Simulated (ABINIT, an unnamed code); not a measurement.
# Quasiparticle gap of K2Se (Fm-3m) in ABINIT

How does a plane-wave GW calculation on K2Se (Fm-3m) run from the first input to the gap?

Method: LDA and many-body steps on it, plane waves, in ABINIT 10.8.3.

## 1. Starting point

The structure is cubic, space group Fm-3m (No. 225). The conventional cell has a = 7.676 Å, b = 7.676 Å, c = 7.676 Å, α = 90.00°, β = 90.00°, γ = 90.00°. Nearest to K lie 4 Se at 3.32 Å. Nearest to Se lie 8 K at 3.32 Å. Farther neighbours and most contacts between anions are not listed.

The cell and positions come from the Crystallography Open Database and are kept as given unless a step says otherwise.

## 2. Ground state

This step: ABINIT 10.8.3; DFT, LDA, plane waves, norm-conserving pseudopotentials.

The ground-state density comes first.

File run.abi:

```
acell 3*1.0 Angstrom
rprim 
  0.000000000000 3.838000000000 3.838000000000
  3.838000000000 0.000000000000 3.838000000000
  3.838000000000 3.838000000000 0.000000000000
ntypat 2
znucl 19 34
natom 3
typat 1 1 2
xred 
  0.250000000000 0.250000000000 0.250000000000
  0.750000000000 0.750000000000 0.750000000000
  0.000000000000 0.000000000000 0.000000000000
pp_dirpath "pseudos"
pseudos "K.upf, Se.upf"
ecut 48
ngkpt 6 6 6
nshiftk 1
shiftk 0 0 0
kptopt 1
chksymbreak 0
nband 26
occopt 1
tolvrs 1e-10
nstep 60
prtwf 0
optforces 0
optstress 0
indata_prefix "in"
outdata_prefix "out"
tmpdata_prefix "tmp"
```

Started as:

```console
$ OMP_NUM_THREADS=1 mpirun -n 4 abinit run.abi > log
```

Numbers of over 12 decimals in the logs are rounded to 6 here.

What it wrote:

```text
.Version 10.8.3 of ABINIT. v10.8.2 released Aug 2026.

 Symmetries : space group Fm -3 m (#225); Bravais cF (face-center cubic)
================================================================================
 Values of the parameters that define the memory need of the present run
     intxc =       0    ionmov =       0      iscf =       7    lmnmax =       6
     lnmax =       6     mgfft =      64  mpssoang =       3    mqgrid =    3001
     natom =       3  nloc_mem =       1    nspden =       1   nspinor =       1
    nsppol =       1      nsym =      48    n1xccc =    2501    ntypat =       2
    occopt =       1   xclevel =       1
-    mband =          26        mffmem =           1         mkmem =           4
       mpw =       12154          nfft =      262144          nkpt =          16
================================================================================
  Rough estimation (10% accuracy) of disk space for files :
================================================================================

--------------------------------------------------------------------------------
------------- Echo of variables that govern the present computation ------------
--------------------------------------------------------------------------------
 -outvars: echo values of preprocessed input variables --------
            acell      1.8897261259E+00  1.8897261259E+00  1.8897261259E+00 Bohr

      chksymbreak           0
             ecut      4.80000000E+01 Hartree
-          fftalg         312

              ixc       -1012
              kpt      0.00000000E+00  0.00000000E+00  0.00000000E+00
                       1.66666667E-01  0.00000000E+00  0.00000000E+00
                       3.33333333E-01  0.00000000E+00  0.00000000E+00
                       5.00000000E-01  0.00000000E+00  0.00000000E+00
                       1.66666667E-01  1.66666667E-01  0.00000000E+00
                       3.33333333E-01  1.66666667E-01  0.00000000E+00
                       5.00000000E-01  1.66666667E-01  0.00000000E+00
                      -3.33333333E-01  1.66666667E-01  0.00000000E+00
                      -1.66666667E-01  1.66666667E-01  0.00000000E+00
   [... 5 further rows ...]
                      -3.33333333E-01  3.33333333E-01  1.66666667E-01
                      -3.33333333E-01  5.00000000E-01  1.66666667E-01
         kptrlatt        6    0    0      0    6    0      0    0    6
          kptrlen      6.15417846E+01
P           mkmem           4
            natom           3
            nband          26
            ngfft          64      64      64
             nkpt          16
            nstep          60
             nsym          48
           ntypat           2
              occ      2.000000  2.000000  2.000000  2.000000  2.000000  2.000000
                       2.000000  2.000000  2.000000  2.000000  2.000000  2.000000
                       2.000000  2.000000  2.000000  2.000000  2.000000  2.000000
                       2.000000  2.000000  2.000000  0.000000  0.000000  0.000000
                       0.000000  0.000000
        optforces           0
        optstress           0
            prtwf           0
            rprim      0.0000000000E+00  3.8380000000E+00  3.8380000000E+00
[...]
spgroup         225

           tolvrs      1.00000000E-10

             xred      2.5000000000E-01  2.5000000000E-01  2.5000000000E-01
[...]
znucl       19.00000   34.00000

================================================================================

 chkinp: Checking input parameters for consistency.

================================================================================
== DATASET  1 ==================================================================
-   mpi_nproc: 4, omp_nthreads: 1 (-1 if OMP is not activated)

--- !DatasetInfo
iteration_state: {dtset: 1, }
dimensions: {natom: 3, nkpt: 16, mband: 26, nsppol: 1, nspinor: 1, nspden: 1, mpw: 12154, }
cutoff_energies: {ecut:  48.0, pawecutdg:  -1.0, }
electrons: {nelect:   4.20000000E+01, charge:   0.00000000E+00, occopt:   1.00000000E+00, tsmear:   1.00000000E-02, }

 Real(R)+Recip(G) space primitive vectors, cartesian coordinates (Bohr,Bohr^-1):
 R(1)=  0.0000000  7.2527689  7.2527689  G(1)= -0.0689392  0.0689392  0.0689392
 R(2)=  7.2527689  0.0000000  7.2527689  G(2)=  0.0689392 -0.0689392  0.0689392
 R(3)=  7.2527689  7.2527689  0.0000000  G(3)=  0.0689392  0.0689392 -0.0689392
 Unit cell volume ucvol=  7.6302982E+02 bohr^3
 Angles (23,13,12)=  6.00000000E+01  6.00000000E+01  6.00000000E+01 degrees

 getcut: wavevector=  0.0000  0.0000  0.0000  ngfft=  64  64  64
         ecut(hartree)=     48.000   => boxcut(ratio)=   2.00067

--- Pseudopotential description ------------------------------------------------
- K Generated using ONCVPSP code by D. R. Hamann
- 19.00000   9.00000  180309                  znucl, zion, pspdat
12 -1012 2 -1 2170                            pspcod,pspxc,lmax,lloc,mmax
     nproj     2     2     2
  pspatm : epsatm=    8.21740868
         --- l  ekb(1:nproj) -->
[...]
pspatm: atomic psp has been read  and splines computed

- Se Generated using ONCVPSP code by D. R. Hamann
- 34.00000  24.00000  180309                  znucl, zion, pspdat
12 -1012 2 -1 1198                            pspcod,pspxc,lmax,lloc,mmax
     nproj     2     2     2
  pspatm : epsatm=   25.89836092
         --- l  ekb(1:nproj) -->
[...]
pspatm: atomic psp has been read  and splines computed

   1.77799349E+03                                ecore*ucvol(ha*bohr**3)
--------------------------------------------------------------------------------

_setup2: Arith. and geom. avg. npw (full set) are   12118.699   12118.679

================================================================================

--- !BeginCycle
iteration_state: {dtset: 1, }
solver: {iscf: 7, nstep: 60, nline: 4, wfoptalg: 0, }
tolerances: {tolvrs: 1.00E-10, }

     iter   Etot(hartree)      deltaE(h)  residm     vres2
 ETOT  1  -397.95425252476    -3.980E+02 1.955E+00 4.825E+02
 ETOT  2  -401.12832886378    -3.174E+00 3.816E-02 3.616E+03
 ETOT  3  -401.34474532175    -2.164E-01 5.532E-03 1.212E+03
 ETOT  4  -401.44201855179    -9.727E-02 1.253E-02 2.653E+01
 ETOT  5  -401.44149086925     5.277E-04 1.473E-03 3.195E+01
 ETOT  6  -401.44350604923    -2.015E-03 8.971E-04 3.694E+00
 ETOT  7  -401.44375898340    -2.529E-04 4.512E-04 3.443E-01
 ETOT  8  -401.44378023597    -2.125E-05 6.257E-04 5.989E-02
 ETOT  9  -401.44378466794    -4.432E-06 1.852E-04 7.841E-04
 ETOT 10  -401.44378473065    -6.271E-08 3.892E-04 2.395E-06
 ETOT 11  -401.44378473090    -2.476E-10 8.631E-05 1.000E-07
 ETOT 12  -401.44378473086     3.888E-11 1.858E-04 7.097E-09
 ETOT 13  -401.44378473084     2.035E-11 4.312E-05 8.069E-10
 ETOT 14  -401.44378473089    -5.275E-11 7.932E-05 1.589E-11

 At SCF step   14       vres2   =  1.59E-11 < tolvrs=  1.00E-10 =>converged.

--- !ResultsGS
iteration_state: {dtset: 1, }
comment   : Summary of ground state results
lattice_vectors:
- [  0.0000000,   7.2527689,   7.2527689, ]
- [  7.2527689,   0.0000000,   7.2527689, ]
- [  7.2527689,   7.2527689,   0.0000000, ]
lattice_lengths: [  10.25696,   10.25696,   10.25696, ]
lattice_angles: [ 60.000,  60.000,  60.000, ] # degrees, (23, 13, 12)
lattice_volume:   7.6302982E+02
convergence: {deltae: -5.275E-11, res2:  1.589E-11, residm:  7.932E-05, diffor:  0.000E+00, }
etotal    :  -4.01443785E+02
entropy   :   0.00000000E+00
fermie    :   4.89749087E-02
cartesian_stress_tensor: null
pressure_GPa: null
xred      :
- [  2.5000E-01,   2.5000E-01,   2.5000E-01,  K]
- [  7.5000E-01,   7.5000E-01,   7.5000E-01,  K]
- [  0.0000E+00,   0.0000E+00,   0.0000E+00, Se]
cartesian_forces: null
force_length_stats: {min: null, max: null, mean: null, }

 Integrated electronic density in atomic spheres:
 ------------------------------------------------
 Atom  Sphere_radius  Integrated_density
[...]
2        2.00000          6.90785972
    3        2.00000         21.23082478
================================================================================

 ----iterations are completed or convergence reached----

 Mean square residual over all n,k,spin=   46.940E-08; max=  79.319E-06
 reduced coordinates (array xred) for    3 atoms
       0.250000000000      0.250000000000      0.250000000000
       0.750000000000      0.750000000000      0.750000000000
       0.000000000000      0.000000000000      0.000000000000
 rms dE/dt=  0.0000E+00; max dE/dt=  0.0000E+00; dE/dt below (all hartree)
    1       0.000000000000      0.000000000000      0.000000000000
    2       0.000000000000      0.000000000000      0.000000000000
    3       0.000000000000      0.000000000000      0.000000000000

 cartesian coordinates (angstrom) at end:
    1      1.919000     1.919000     1.919000
    2      5.757000     5.757000     5.757000
    3      0.000000     0.000000     0.000000
 length scales=  1.889726125908  1.889726125908  1.889726125908 bohr
              =  1.000000000000  1.000000000000  1.000000000000 angstroms
 prteigrs : about to open file out_EIG
 Fermi (or HOMO) energy (hartree) =   0.04897   Average Vxc (hartree)=  -0.28737
 Eigenvalues (hartree) for nkpt=  16  k points:
 kpt#   1, nband= 26, wtk=  0.00463, kpt=  0.0000  0.0000  0.0000 (reduced coord)
  -7.45944   -5.25567   -5.25567   -5.25567   -1.60633   -1.60633   -1.60633   -1.60626
  -1.60626   -1.01655   -1.01440   -0.42026   -0.42026   -0.42026   -0.41332   -0.41332
  -0.41332   -0.32229    0.04377    0.04377    0.04377    0.11863    0.23849    0.23849
   0.31191    0.31191
 prteigrs : prtvol=0 or 1, do not print more k-points.

--- !EnergyTerms
iteration_state     : {dtset: 1, }
comment             : Components of total free energy in Hartree
kinetic             :  1.66491938988122E+02
hartree             :  1.86176887906018E+02
xc                  : -4.47960356889034E+01
Ewald energy        : -1.46600480852695E+02
psp_core            :  2.33017563606370E+00
local_psp           : -4.85425127639007E+02
non_local_psp       : -7.96211430804871E+01
total_energy        : -4.01443784730889E+02
total_energy_eV     : -1.09238418823607E+04
band_energy         : -7.19859541356253E+01

== END DATASET(S) ==============================================================
================================================================================

 -outvars: echo values of variables after computation  --------
           etotal     -4.0144378473E+02
            nband          26
             nkpt          16
          spgroup         225
 [... the other variables as echoed above ...]

 Calculation completed.
```

Run time: 56 s. Hardware: 4 MPI ranks of Arm Neoverse V1, shared host; peak memory 0.55 GiB.

Numbers from this step:

```yaml
total_energy: -10923.8419 eV
gap: 1.896 eV
k_of_the_valence_top: 0.5, 0.5, 0
k_of_the_conduction_bottom: 0, 0, 0
least_direct_gap: 2.037 eV
```

The gap is indirect, with the least direct gap 0.14 eV higher.

(Part 1 of 3 ends here.)

[Paths, hosts, dates, memory and timing lines, banners, echoed tables and standing remarks are left out of the program output.]

[Logs are printed without paths, hosts, clocks, repeated set-up lines and the standing remarks that a program may print on its own settings, such as how far it seeks lower states.]

[Runs of the session that timed out or met a known fault of the program may be left out.]

[Hosts, paths, dates, database ids (printed as entryN), source tags and the programs' standing remarks are cut or masked in the printed files.]

[G0W0 gaps are taken among the corrected bands and points alone; a level outside them can change the order at an edge.]

[Where the unnamed code stands beside ABINIT at settings called matched, ABINIT's density can come from a denser mesh and the files from another edition; pairs whose starting gaps differed by over 0.03 eV were left out, so agreement reads better than it is.]
